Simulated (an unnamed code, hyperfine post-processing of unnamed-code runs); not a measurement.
# Ni(OH)2: working out a paramagnetic 1H shift

A spin-polarised calculation (DFT, PBEsol+U, plane-wave PAW, default files (PAW set soft_2), collinear spin, scalar-relativistic; the unnamed code) with all Ni moments parallel (S = 1 each) puts a spin density ρ↑ − ρ↓ of 0.001685 e/Å³, counted along the moments, at one H nucleus (3 Ni through links of 119° (3)). Take g = 2, spin-only moments and Θ = 0 K (a pure Curie law); γ/2π of 1H is 42.5775 MHz/T.

**Task.** Find the contact field, the hyperfine constant and the contact shift at 340 K and 380 K, supposing that the crystal is a paramagnet with these local moments at both.

1. A spin density ρ_s carries a moment density μB ρ_s, and the contact field is B_c = (2μ₀/3) μB ρ_s. For 1 e/Å³ that is 7.769 T, so B_c = 0.01309 T.

2. With H = A S·I summed over the ions, A = γB_c/(2πS) = 42.5775 × 0.01309 / 1 = 0.557 MHz.

3. In a field B0 the paramagnet reaches only a fraction of saturation, M/M_sat = g μB (S + 1) B0 / [3 k_B (T − Θ)]. At 340 K this is 2.6342e-03 per tesla, or 2.48 % at 9.4 T.

4. The shift is that fraction of B_c over B0, so B0 drops out: δ = 0.01309 × 2.6342e-03 × 10⁶ = 34 ppm at 340 K.

5. At 380 K it scales by (340 − Θ)/(380 − Θ) = 0.895, to 31 ppm.

6. The sign says that the spin at the nucleus is parallel to the Ni moments, as where half-filled orbitals delocalise onto the site. Over this level and the 2 others of the session's ladder with the same moment and an open gap (any hybrids aside), the field runs from 0.0130 to 0.0131 T. Orbital and pseudocontact parts are not included.

The run (unnamed code, SCF and fields at the nuclei, PBEsol+U, spin-polarised, NiH2O2, 10 atoms, k-mesh 8×8×5, cutoff 420 eV) took 14 s on 4 threads of Arm Neoverse V2, shared host.

[Hosts, paths, dates, database ids (printed as entryN), source tags and the programs' standing remarks are cut or masked in the printed files.]
